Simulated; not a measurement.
## SiC (P6_3mc): B_Si, q = 0

How does the lattice of SiC (P6_3mc) respond to B_Si at charge 0, and which states lie at the filling edge? The model is a cell of 108 host atoms with 1 Si taken out and 1 B put in.

Calculated with an electronic-structure code; plane-wave PAW DFT, r2SCAN; relaxation and single points of a defect supercell.

## Step 1: The structure

The cell holds 108 atoms: 53 Si, 54 C and 1 B. Its edges and angles: a = 9.236 Å, b = 9.236 Å, c = 15.108 Å, α = 90.0°, β = 90.0°, γ = 120.0°. It derives from SiC (space group P6_3mc). Nearest the centre at fractional (0.667, 0.667, 0.500): B101 at 0.00 Å, C71 at 1.89 Å, C107 at 1.89 Å, C59 at 1.89 Å, C104 at 1.89 Å, Si77 at 3.08 Å, Si53 at 3.08 Å, Si5 at 3.08 Å.

Known beforehand: the electronic dielectric constant, (7.09, 7.09, 7.35), and the static one, (10.43, 10.43, 10.95), computed on the host (DFPT, PBEsol, on the r2SCAN cell), and a cell off the functional's own equilibrium shifts the ionic part.

The cell's shortest repeat is 9.2 Å.

The run is spin-polarised, with the moment locked to 1 μB.

## Step 2: Relaxation, r2SCAN

Random displacements of about 0.05 Å break the site symmetry at the start, so that the relaxation can reach a distorted minimum if there is one. Forces are taken at one point at (¼, ¼, ¼). The electron count is odd, so at least one spin is unpaired; this run locks the moment at 1 μB.

q0_M1.relax/input.yaml reads:

```yaml
crystal:
  lattice:
    - [3.07866498, 0.0, 0.0]
    - [-1.53933249, 2.66620208, 0.0]
    - [0.0, 0.0, 15.1078644]
  atoms:
    - { symbol: Si, position: [0.33333333, 0.66666667, 0.8329854] }
    - { symbol: Si, position: [0.66666667, 0.33333333, 0.3329854] }
    - { symbol: Si, position: [0.66666667, 0.33333333, 0.66650102] }
    - { symbol: Si, position: [0.33333333, 0.66666667, 0.16650102] }
    - { symbol: Si, position: [0.0, 0.0, 0.49972248] }
    - { symbol: Si, position: [0.0, 0.0, 0.99972248] }
    - { symbol: C, position: [0.0, 0.0, 0.87436694] }
    - { symbol: C, position: [0.0, 0.0, 0.37436694] }
    - { symbol: C, position: [0.33333333, 0.66666667, 0.70799668] }
    - { symbol: C, position: [0.66666667, 0.33333333, 0.20799668] }
    - { symbol: C, position: [0.66666667, 0.33333333, 0.54152848] }
    - { symbol: C, position: [0.33333333, 0.66666667, 0.04152848] }
  supercell: [3, 3, 1]
  defects: [{ substitution: { at: 100, symbol: B } }]
basis:
  ecutwfc: 500
  xc_grid: 2
hamiltonian:
  xc: r2scan
  pseudopotentials: { kind: paw, paw: { folder: soft_1 } }
kpoints:
  mp_grid: { grid: [1, 1, 1], shift: [0.25, 0.25, 0.25] }
magnetization:
  spin_polarized: true
  initial_magnetization: 1
  spin_locking: { lock_magnetization: hard }
scf:
  occupations: { method: fixed }
  max_iter: 100
output:
  forces: true
  charged_corrections:
    epsilon: [7.09, 7.09, 7.35]
    static_epsilon: [10.43, 10.43, 10.95]
relax:
  f_tol: 0.02
  max_steps: 80
  random_displacement: { amplitude: 0.05, seed: 1656 }
checkpoint:
  write: "../q0_M1.relax.run"
  compress: false
  write_wavefunctions: true
  write_every: 100000
```

Launch:

```
dft run input.yaml --threads 4 --pin off --max-ram 15073MiB --backend cpu --events-out ev --progress --plain --runs-dir out
```

Numbers of over 12 decimals in the logs are rounded to 6 here.

The log of the run:

```text
[... repeated set-up lines and file paths are left out, and long positions are rounded to six places ...]
Warning: This run holds its total moment fixed (magnetization.spin_locking.lock_magnetization: hard) and mixes its density by anderson or broyden (scf.mixing.algorithm, typed or taken by auto). [...]
Engine: dft, aarch64-unknown-linux-gnu
Pseudopotentials: kind: paw
Pseudopotential: Si, paw, valence charge 4, recommended cutoff 500 eV (meta_gga), soft_1/Si.paw
Pseudopotential: C, paw, valence charge 4, recommended cutoff 500 eV (meta_gga), soft_1/C.paw
Pseudopotential: B, paw, valence charge 3, recommended cutoff 500 eV (meta_gga), soft_1/B.paw
Functional definition: r2SCAN
  parameter k0 = 0.174
  parameter k1 = 0.065
  parameter a1 = 4.9479
  exchange = r2scan_x(k0 = k0, k1 = k1, a1 = a1)
  correlation = r2scan_c
Crystal: 108 atoms, lattice volume = 1116.095 Å³
Basis set: ecut = 500 eV, 28399 PW (Γ), exchange–correlation on 144×144×240 points (8 copies of the dense FFT grid, shifted against one another)
Bands: 324, of which v1, the nominal top of the filled ones, is band 216 counted from 1 (215 counted from 0)
Symmetry: 1 space group operations
k-points: 1
Non-local potential: Si, projectors of the file, l = 0: 2, l = 1: 2, l = 2: 1
Non-local potential: C, projectors of the file, l = 0: 2, l = 1: 2, l = 2: 1
Non-local potential: B, projectors of the file, l = 0: 2, l = 1: 2, l = 2: 1
PAW form: soft (Blöchl's): semilocal exchange-correlation on the pseudo side does not see the compensation charge
PAW frozen core: Si, regenerated for the run's functional (the file was generated under x = pbe(κ = 0.804, μ = 0.219515), c = pbe(β = 0.066725))
PAW frozen core: C, regenerated for the run's functional (the file was generated under x = pbe(κ = 0.804, μ = 0.219515), c = pbe(β = 0.066725))
PAW frozen core: B, regenerated for the run's functional (the file was generated under x = pbe(κ = 0.804, μ = 0.219515), c = pbe(β = 0.066725))
PAW one-centre angular grid: Si, 302 points (default); XC on 160 Gauss nodes
PAW one-centre angular grid: C, 302 points (default); XC on 219 of its mesh's 2255 points in the sphere
PAW one-centre angular grid: B, 302 points (default); XC on 223 of its mesh's 2233 points in the sphere
Initial density: superposition of atomic densities (chi_scale 0.1, normalization cell)
Starting moments: Σ|m| = 1 μB on 108 of 108 sites
Initial wavefunctions: pseudopotential atomic-orbital guess
Functional: x = r2scan, c = r2scan; τ floored in thin density (d = 2e-4 eV/Å³)
SCF iter   1: F=—  HF=-47718.081125 eV  |F-HF|=—  |Δ(HF+E_count)|=         —  Δρ=7.17e-2 (↑7.17e-2 ↓7.10e-2)  dr2=2.81e2  dr2_τ=7.35e0  dr2_m=2.98e-2  M=1.000 μB ∫|m|=1.006 μB  β_m=1.20  ethr=3.10e-3  ⟨swp⟩=5.0  Hψ=2214  notcnv=0  defer=210
preconditioner: auto → Resta (q_TF=auto, 2.328 Å⁻¹)  ε∞=3.8  [insulator: Δε(μ)=0.166 eV  Ē_g=13.692 eV  n_scr=244 (ndim 8)  ℏωp=23.1 eV  f_vac=0.000  ε∞_Penn≈3.8]
spin=Collinear: Resta preconditioning applied to the charge; magnetization (m = ρ↑ − ρ↓) channel mixes plain (no charge-response kernel on spin).
SCF iter   2: F=—  HF=-47662.606384 eV  |F-HF|=—  |Δ(HF+E_count)|=    5.55e1  Δρ=4.16e-2 (↑4.16e-2 ↓4.14e-2)  dr2=9.16e1  dr2_τ=3.84e-1  dr2_m=5.92e-4  M=1.000 μB ∫|m|=1.157 μB  β_m=1.20  ethr=3.10e-3  ⟨swp⟩=3.0  Hψ=1109  notcnv=0  defer=212  κ⁻¹=1.0e0(r=1)
SCF iter   3: F=—  HF=-47645.802560 eV  |F-HF|=—  |Δ(HF+E_count)|=    1.68e1  Δρ=1.57e-2 (↑1.57e-2 ↓1.57e-2)  dr2=7.77e0  dr2_τ=3.48e-2  dr2_m=2.55e-3  M=1.000 μB ∫|m|=1.238 μB  β_m=1.20  ethr=3.10e-3  ⟨swp⟩=3.0  Hψ=889  notcnv=0  defer=212  κ⁻¹=6.1e-2(r=2)
SCF iter   4: F=—  HF=-47646.526504 eV  |F-HF|=—  |Δ(HF+E_count)|=   7.24e-1  Δρ=1.04e-2 (↑1.04e-2 ↓1.04e-2)  dr2=2.75e0  dr2_τ=1.48e-2  dr2_m=2.22e-4  M=1.000 μB ∫|m|=1.205 μB  β_m=1.20  ethr=1.80e-3  ⟨swp⟩=2.5  Hψ=951  notcnv=0  defer=212  κ⁻¹=3.9e-3(r=3)
SCF iter   5: F=—  HF=-47646.984304 eV  |F-HF|=—  |Δ(HF+E_count)|=   4.58e-1  Δρ=1.57e-3 (↑1.35e-3 ↓1.57e-3)  dr2=1.36e-1  dr2_τ=8.75e-4  dr2_m=1.30e-3  M=1.000 μB ∫|m|=1.172 μB  β_m=1.20  ethr=6.39e-4  ⟨swp⟩=3.0  Hψ=878  notcnv=0  defer=212  κ⁻¹=1.1e-4(r=4)
SCF iter   6: F=—  HF=-47646.985591 eV  |F-HF|=—  |Δ(HF+E_count)|=   1.29e-3  Δρ=7.25e-4 (↑7.21e-4 ↓7.25e-4)  dr2=1.84e-2  dr2_τ=3.35e-4  dr2_m=9.34e-4  M=1.000 μB ∫|m|=1.176 μB  β_m=1.20  ethr=3.15e-5  ⟨swp⟩=3.0  Hψ=774  notcnv=0  defer=213  κ⁻¹=7.1e-5(r=5)
SCF iter   7: F=—  HF=-47646.991114 eV  |F-HF|=—  |Δ(HF+E_count)|=   5.52e-3  Δρ=5.41e-4 (↑4.92e-4 ↓5.41e-4)  dr2=8.25e-3  dr2_τ=5.96e-5  dr2_m=1.58e-4  M=1.000 μB ∫|m|=1.176 μB  β_m=1.20  ethr=4.28e-6  ⟨swp⟩=2.0  Hψ=821  notcnv=0  defer=213  κ⁻¹=1.4e-5(r=6)
SCF iter   8: F=—  HF=-47646.991977 eV  |F-HF|=—  |Δ(HF+E_count)|=   8.62e-4  Δρ=2.71e-4 (↑2.60e-4 ↓2.71e-4)  dr2=2.17e-3  dr2_τ=1.48e-5  dr2_m=3.72e-5  M=1.000 μB ∫|m|=1.179 μB  β_m=1.20  ethr=1.92e-6  ⟨swp⟩=2.0  Hψ=1000  notcnv=0  defer=213  κ⁻¹=4.7e-6(r=7)
SCF iter   9: F=—  HF=-47646.992705 eV  |F-HF|=—  |Δ(HF+E_count)|=   7.29e-4  Δρ=8.27e-5 (↑8.05e-5 ↓8.27e-5)  dr2=2.18e-4  dr2_τ=1.30e-6  dr2_m=2.11e-6  M=1.000 μB ∫|m|=1.179 μB  β_m=1.20  ethr=5.02e-7  ⟨swp⟩=2.0  Hψ=867  notcnv=0  defer=213  κ⁻¹=9.4e-7(r=8)
SCF iter  10: F=—  HF=-47646.992790 eV  |F-HF|=—  |Δ(HF+E_count)|=   8.45e-5  Δρ=3.14e-5 (↑2.99e-5 ↓3.14e-5)  dr2=4.10e-5  dr2_τ=3.48e-7  dr2_m=1.27e-6  M=1.000 μB ∫|m|=1.176 μB  β_m=1.20  ethr=5.05e-8  ⟨swp⟩=2.5  Hψ=867  notcnv=0  defer=213  κ⁻¹=7.1e-7(r=8)
SCF iter  11: F=—  HF=-47646.992790 eV  |F-HF|=—  |Δ(HF+E_count)|=   6.04e-7  Δρ=1.34e-5 (↑1.30e-5 ↓1.34e-5)  dr2=5.57e-6  dr2_τ=3.67e-8  dr2_m=7.40e-8  M=1.000 μB ∫|m|=1.176 μB  β_m=1.20  ethr=2.32e-9  ⟨swp⟩=4.0  Hψ=1765  notcnv=0  κ⁻¹=1.3e-6(r=8)
SCF iter  12: F=-47646.992789 eV  HF=-47646.992789 eV  |F-HF|=2.08e-7  |Δ(HF+E_count)|=   1.08e-6  Δρ=7.75e-6 (↑7.73e-6 ↓7.75e-6)  dr2=1.73e-6  dr2_τ=1.16e-8  dr2_m=1.19e-8  M=1.000 μB ∫|m|=1.176 μB  ethr=1.29e-9  ⟨swp⟩=3.0  Hψ=1410  notcnv=0
SCF 1 converged in 12 iterations: F = -47646.992789 eV  dr2 = 1.73e-6
  greatest PAW one-centre occupation: 0.667 electrons in one spin orbital (limit 2), on the C atom at site 34 (counted from 0), in its partial waves of l = 0
relax step   1: F+E_penalty+E_count = -47646.99278900 eV  Δ(F+E_penalty+E_count) = +0.000e0 eV  max|allowed force component| = 2.350e0 eV/Å  Δτ_max = 0.0000 Å  (12 SCF iters, dr2 threshold 1.00e-5 eV, accepted)
[... the SCF cycles and remarks between the steps are left out from here to the last step ...]
[...]
SCF iter   1: F=—  HF=-47650.856773 eV  |F-HF|=—  |Δ(HF+E_count)|=         —  Δρ=2.51e-4 (↑1.10e-4 ↓2.51e-4)  dr2=1.75e-3  dr2_τ=1.30e-4  dr2_m=1.15e-4  M=1.000 μB ∫|m|=1.182 μB  β_m=1.20  ethr=4.21e-6  ⟨swp⟩=5.0  Hψ=1149  notcnv=0  defer=213
SCF iter   2: F=—  HF=-47650.856903 eV  |F-HF|=—  |Δ(HF+E_count)|=   1.30e-4  Δρ=1.38e-4 (↑1.12e-4 ↓1.38e-4)  dr2=9.35e-4  dr2_τ=1.31e-6  dr2_m=4.88e-6  M=1.000 μB ∫|m|=1.182 μB  β_m=1.20  ethr=4.05e-7  ⟨swp⟩=2.0  Hψ=993  notcnv=0  defer=213  κ⁻¹=1.0e0(r=1)
SCF iter   3: F=—  HF=-47650.856704 eV  |F-HF|=—  |Δ(HF+E_count)|=   1.99e-4  Δρ=6.51e-5 (↑6.51e-5 ↓4.71e-5)  dr2=1.06e-4  dr2_τ=1.55e-6  dr2_m=6.61e-6  M=1.000 μB ∫|m|=1.181 μB  β_m=1.20  ethr=2.17e-7  ⟨swp⟩=2.0  Hψ=788  notcnv=0  defer=206  κ⁻¹=1.6e-1(r=2)
SCF iter   4: F=—  HF=-47650.856752 eV  |F-HF|=—  |Δ(HF+E_count)|=   4.78e-5  Δρ=3.63e-5 (↑3.63e-5 ↓3.42e-5)  dr2=5.32e-5  dr2_τ=1.40e-7  dr2_m=5.65e-7  M=1.000 μB ∫|m|=1.181 μB  β_m=1.20  ethr=2.46e-8  ⟨swp⟩=2.0  Hψ=819  notcnv=0  defer=206  κ⁻¹=1.3e-2(r=3)
SCF iter   5: F=—  HF=-47650.856291 eV  |F-HF|=—  |Δ(HF+E_count)|=   4.61e-4  Δρ=1.58e-5 (↑9.70e-6 ↓1.58e-5)  dr2=4.71e-6  dr2_τ=4.91e-8  dr2_m=4.87e-7  M=1.000 μB ∫|m|=1.182 μB  β_m=1.20  ethr=1.24e-8  ⟨swp⟩=2.0  Hψ=853  notcnv=0  defer=206  κ⁻¹=2.1e-3(r=4)
SCF iter   6: F=—  HF=-47650.856292 eV  |F-HF|=—  |Δ(HF+E_count)|=   1.09e-6  Δρ=5.21e-6 (↑4.94e-6 ↓5.21e-6)  dr2=7.14e-7  dr2_τ=3.56e-9  dr2_m=6.28e-9  M=1.000 μB ∫|m|=1.182 μB  β_m=1.20  ethr=1.09e-9  ⟨swp⟩=2.0  Hψ=861  notcnv=0  defer=206  κ⁻¹=2.7e-4(r=5)
SCF iter   7: F=—  HF=-47650.856292 eV  |F-HF|=—  |Δ(HF+E_count)|=   2.00e-7  Δρ=2.58e-6 (↑2.58e-6 ↓2.55e-6)  dr2=1.82e-7  dr2_τ=1.03e-9  dr2_m=2.55e-9  M=1.000 μB ∫|m|=1.182 μB  β_m=1.20  ethr=1.66e-10  ⟨swp⟩=2.0  Hψ=819  notcnv=0  defer=206  κ⁻¹=9.1e-5(r=6)
SCF iter   8: F=—  HF=-47650.856292 eV  |F-HF|=—  |Δ(HF+E_count)|=   6.78e-8  Δρ=7.96e-7 (↑7.96e-7 ↓7.94e-7)  dr2=2.18e-8  dr2_τ=1.37e-10  dr2_m=6.27e-10  M=1.000 μB ∫|m|=1.182 μB  β_m=1.20  ethr=2.32e-11  ⟨swp⟩=3.0  Hψ=1494  notcnv=0  κ⁻¹=9.4e-6(r=7)
SCF iter   9: F=-47650.856292 eV  HF=-47650.856292 eV  |F-HF|=5.09e-10  |Δ(HF+E_count)|=   7.76e-9  Δρ=2.99e-7 (↑2.76e-7 ↓2.99e-7)  dr2=3.41e-9  dr2_τ=1.90e-11  dr2_m=1.01e-10  M=1.000 μB ∫|m|=1.182 μB  ethr=5.05e-12  ⟨swp⟩=3.0  Hψ=1414  notcnv=0
SCF 8 converged in 9 iterations: F = -47650.856292 eV  dr2 = 3.41e-9
relax step   8: F+E_penalty+E_count = -47650.85629188 eV  Δ(F+E_penalty+E_count) = -2.654e-4 eV  max|allowed force component| = 8.724e-3 eV/Å  Δτ_max = 0.0082 Å  (9 SCF iters, accepted)
NSCF: frozen V_eff on 1 k-points
the band table was solved once a step of the walk had ended and its energy, with any forces and stress, was formed, with the checks that follow a solve (3527 applications of the Hamiltonian). They found nothing against the state; [...]
iter 1 solved again at ethr=1.00e-12 eV; its pass at ethr=3.10e-3 eV (dr2=3.44e-9 eV) is discarded
SCF iter   1: F=—  HF=-47650.856292 eV  |F-HF|=—  |Δ(HF+E_count)|=         —  Δρ=2.99e-7 (↑2.76e-7 ↓2.99e-7)  dr2=3.41e-9  dr2_τ=1.91e-11  dr2_m=1.02e-10  M=1.000 μB ∫|m|=1.182 μB  β_m=1.20  ethr=1.00e-12  ⟨swp⟩=3.0  Hψ=2407  notcnv=0
SCF iter   2: F=-47650.856292 eV  HF=-47650.856292 eV  |F-HF|=3.93e-10  |Δ(HF+E_count)|=  6.26e-10  Δρ=2.04e-7 (↑1.99e-7 ↓2.04e-7)  dr2=1.80e-9  dr2_τ=6.00e-12  dr2_m=4.72e-12  M=1.000 μB ∫|m|=1.182 μB  ethr=1.00e-12  ⟨swp⟩=2.0  Hψ=996  notcnv=0
SCF 9 converged in 2 iterations: F = -47650.856292 eV  dr2 = 1.80e-9
NSCF: frozen V_eff on 1 k-points
the band table was solved once a step of the walk had ended and its energy, with any forces and stress, was formed, with the checks that follow a solve (2062 applications of the Hamiltonian). They found nothing against the state; [...]
SCF converged after 2 iterations
Stability not checked: this state was not tested for a lower state beside it, because the mixer in use, unlike msr1, does not test its closes by its own steps (another_mixer; see scf.mixing.algorithm and scf.lower_state_search)
Magnetization: 1.0000 μB (216.0000 up, 215.0000 down)
Absolute magnetization: 1.1856 μB (∫|ρ↑−ρ↓|, with the PAW one-centre terms)
Spin contamination: 0.0016 ħ² per cell (⟨S²⟩ above its minimum at these occupations)
Per-site moments (μB) at R_I (Å): [(4.728487412441325e-6, 0.776810), (0.000306333, 0.776446), (-0.00015229, 0.776454), [... 105 left out ...]
Free energy (F): -47650.856292 eV
Harris-Foulkes:  -47650.856292 eV  (|F-HF|=3.93e-10)
Internal energy: -47650.856292 eV  (E = F + TS)
E sigma→0 (E₀):  -47650.856292 eV
Fermi energy:    9.088897 (↑ 9.088897, ↓ 9.009706) eV
--- Per-component energies (eV) ---
  E_band       = 1331.256616
  E_kinetic    = 7189.491877
  E_local      = -5138.328088  (includes V_loc(G=0)·N_el)
  E_nonlocal   = 2364.750585
  E_hartree    = 1731.862531
  E_xc         = -5448.136206
  E_vxc        = -6340.384137  (∫ρ·V_xc dr)
  E_paw        = -33033.646746  (= ΣΔE_a)
  E_vpaw       = -503.526329  (= ΣTr[D̂ρ^β])
  E_aug_tail   = 0.000790  (compensation charges beyond the density's cutoff)
  E_vtau       = 295.526970  (kinetic-family band-sum trace: ∫τ·v_τ [+ j·A + Jᵃ·Aᵃ] dr)
  E_ewald      = -15311.443849
  E_core_change = -5.407186  (= ΣΔE_core)
  E_smearing   = -0.000000  (= −TS)
  E_closure    = -0.000000  (closes the sum)
  Σ components = -47650.856292   (vs F -47650.856292, Δ=0.00e0)
--- Forces (eV/Å), atoms counted from 1 ---
  atom   1  Si    -0.00021983     0.00280965    -0.00058881
  atom   2  Si     0.00015206     0.00261419     0.00080655
  [... 2 atoms left out ...]
  atom   5  Si     0.00214047    -0.00197115     0.00035095
  [... 47 atoms left out ...]
  atom  53  Si     0.00305720     0.00159787     0.00224600
  [... 5 atoms left out ...]
  atom  59  C     -0.00167919     0.00425384    -0.00472665
  [... 5 atoms left out ...]
  atom  65  Si     0.00026177    -0.00432726    -0.00063973
  [... 5 atoms left out ...]
  atom  71  C      0.00039799     0.00073556    -0.00421570
  [... 5 atoms left out ...]
  atom  77  Si     0.00366824    -0.00150053    -0.00040616
  [... 11 atoms left out ...]
  atom  89  Si    -0.00194050     0.00472208    -0.00224639
  [... 11 atoms left out ...]
  atom 101  B      0.00207705    -0.00870880     0.00190475
  [... 2 atoms left out ...]
  atom 104  C      0.00072430     0.00186320     0.00806212
  [... 2 atoms left out ...]
  atom 107  C     -0.00650937    -0.00037811    -0.00677881
  [... 1 atom left out ...]
  max |Σ_I F_I| component: 6.60e-2 eV/Å
--- Band table (eV) ---
  k-point 0 ↑: bands = ["-6.5062", "-6.2194", "-6.0358", "-5.9986", [... 316 left out ...] "17.9833", "17.9988", "18.0516", "18.0862"]
  k-point 0 ↓: bands = ["-6.4957", "-6.2050", "-6.0237", "-5.9878", [... 316 left out ...] "18.0002", "18.0120", "18.0621", "18.0958"]
--- Relaxed structure (8 steps of the walk, 8 accepted, 0 SCFs on fresh bases) ---
  F+E_penalty+E_count = -47650.85629188 eV   max|allowed force component| = 8.724e-3 eV/Å
  atoms:
    - { symbol: Si, position: [0.111858, 0.221720, 0.832892] }
    - { symbol: Si, position: [0.221405, 0.112755, 0.333383] }
    [... 2 atoms left out ...]
    - { symbol: Si, position: [-0.004153, -0.003143, 0.499620] }
    [... 47 atoms left out ...]
    - { symbol: Si, position: [0.336938, 0.337793, 0.499574] }
    [... 5 atoms left out ...]
    - { symbol: C, position: [0.562705, 0.460412, 0.538856] }
    [... 5 atoms left out ...]
    - { symbol: Si, position: [0.336295, 0.666759, 0.499488] }
    [... 5 atoms left out ...]
    - { symbol: C, position: [0.559964, 0.774007, 0.539410] }
    [... 5 atoms left out ...]
    - { symbol: Si, position: [0.666877, -0.002436, 0.499522] }
    [... 11 atoms left out ...]
    - { symbol: Si, position: [0.666737, 0.337510, 0.499694] }
    [... 11 atoms left out ...]
    - { symbol: B, position: [0.670090, 0.663277, 0.498373] }
    [... 2 atoms left out ...]
    - { symbol: C, position: [0.666025, 0.668041, 0.382772] }
    [... 2 atoms left out ...]
    - { symbol: C, position: [0.873562, 0.771335, 0.538865] }
    [... 1 atom left out ...]
```

It took 8 min on 4 threads of Arm Neoverse V2, shared host; peak memory 5.3 GiB.

Step by step:

```
step  energy less that of the first step (eV)  largest force component (eV/Å)
   1                                   0.0000                          2.3496
   2                                  -2.9004                          1.2240
   3                                  -3.8452                          0.2801
   4                                  -3.8579                          0.0877
   5                                  -3.8618                          0.0450
   6                                  -3.8626                          0.0295
   7                                  -3.8632                          0.0257
   8                                  -3.8635                          0.0087
```

The atoms that moved most (Å, from the sites as typed, ahead of the random displacement, the mean shift of all atoms taken out):

```
atom      dx      dy      dz  length
 C59  -0.006   0.125  -0.041   0.132
C107  -0.110  -0.055  -0.041   0.130
C104  -0.011   0.008   0.126   0.127
 C71   0.059  -0.033  -0.033   0.076
B101   0.049  -0.030  -0.021   0.061
Si50  -0.016   0.033   0.036   0.051
Si98  -0.034   0.001   0.038   0.051
Si63   0.029  -0.017  -0.038   0.051
```

The largest force component ends at 0.0087 eV/Å, within the tolerance of 0.02 eV/Å. The energy fell by 3.86 eV, counted from the randomly displaced start.

Neighbours of B101 at the end:

```
atom  distance (Å)
 C59         1.735
C107         1.740
C104         1.748
 C71         1.872
Si89         2.993
Si29         2.995
Si50         3.001
Si98         3.003
Si51         3.041
Si53         3.042
Si99         3.043
 Si5         3.046
Si62         3.061
```

(Continued in part 2 of 2.)

[Logs are printed without paths, hosts, clocks, repeated set-up lines and the standing remarks that a program may print on its own settings, such as how far it seeks lower states.]

[Hosts, paths, dates, database ids (printed as entryN), source tags and the programs' standing remarks are cut or masked in the printed files.]

[A defect's name tells the site on which it was built; relaxed atoms can leave that site.]

[For some hosts the program warned that the k-mesh of the response run may be too coarse for force constants and the static dielectric constant; such warnings are not shown here.]
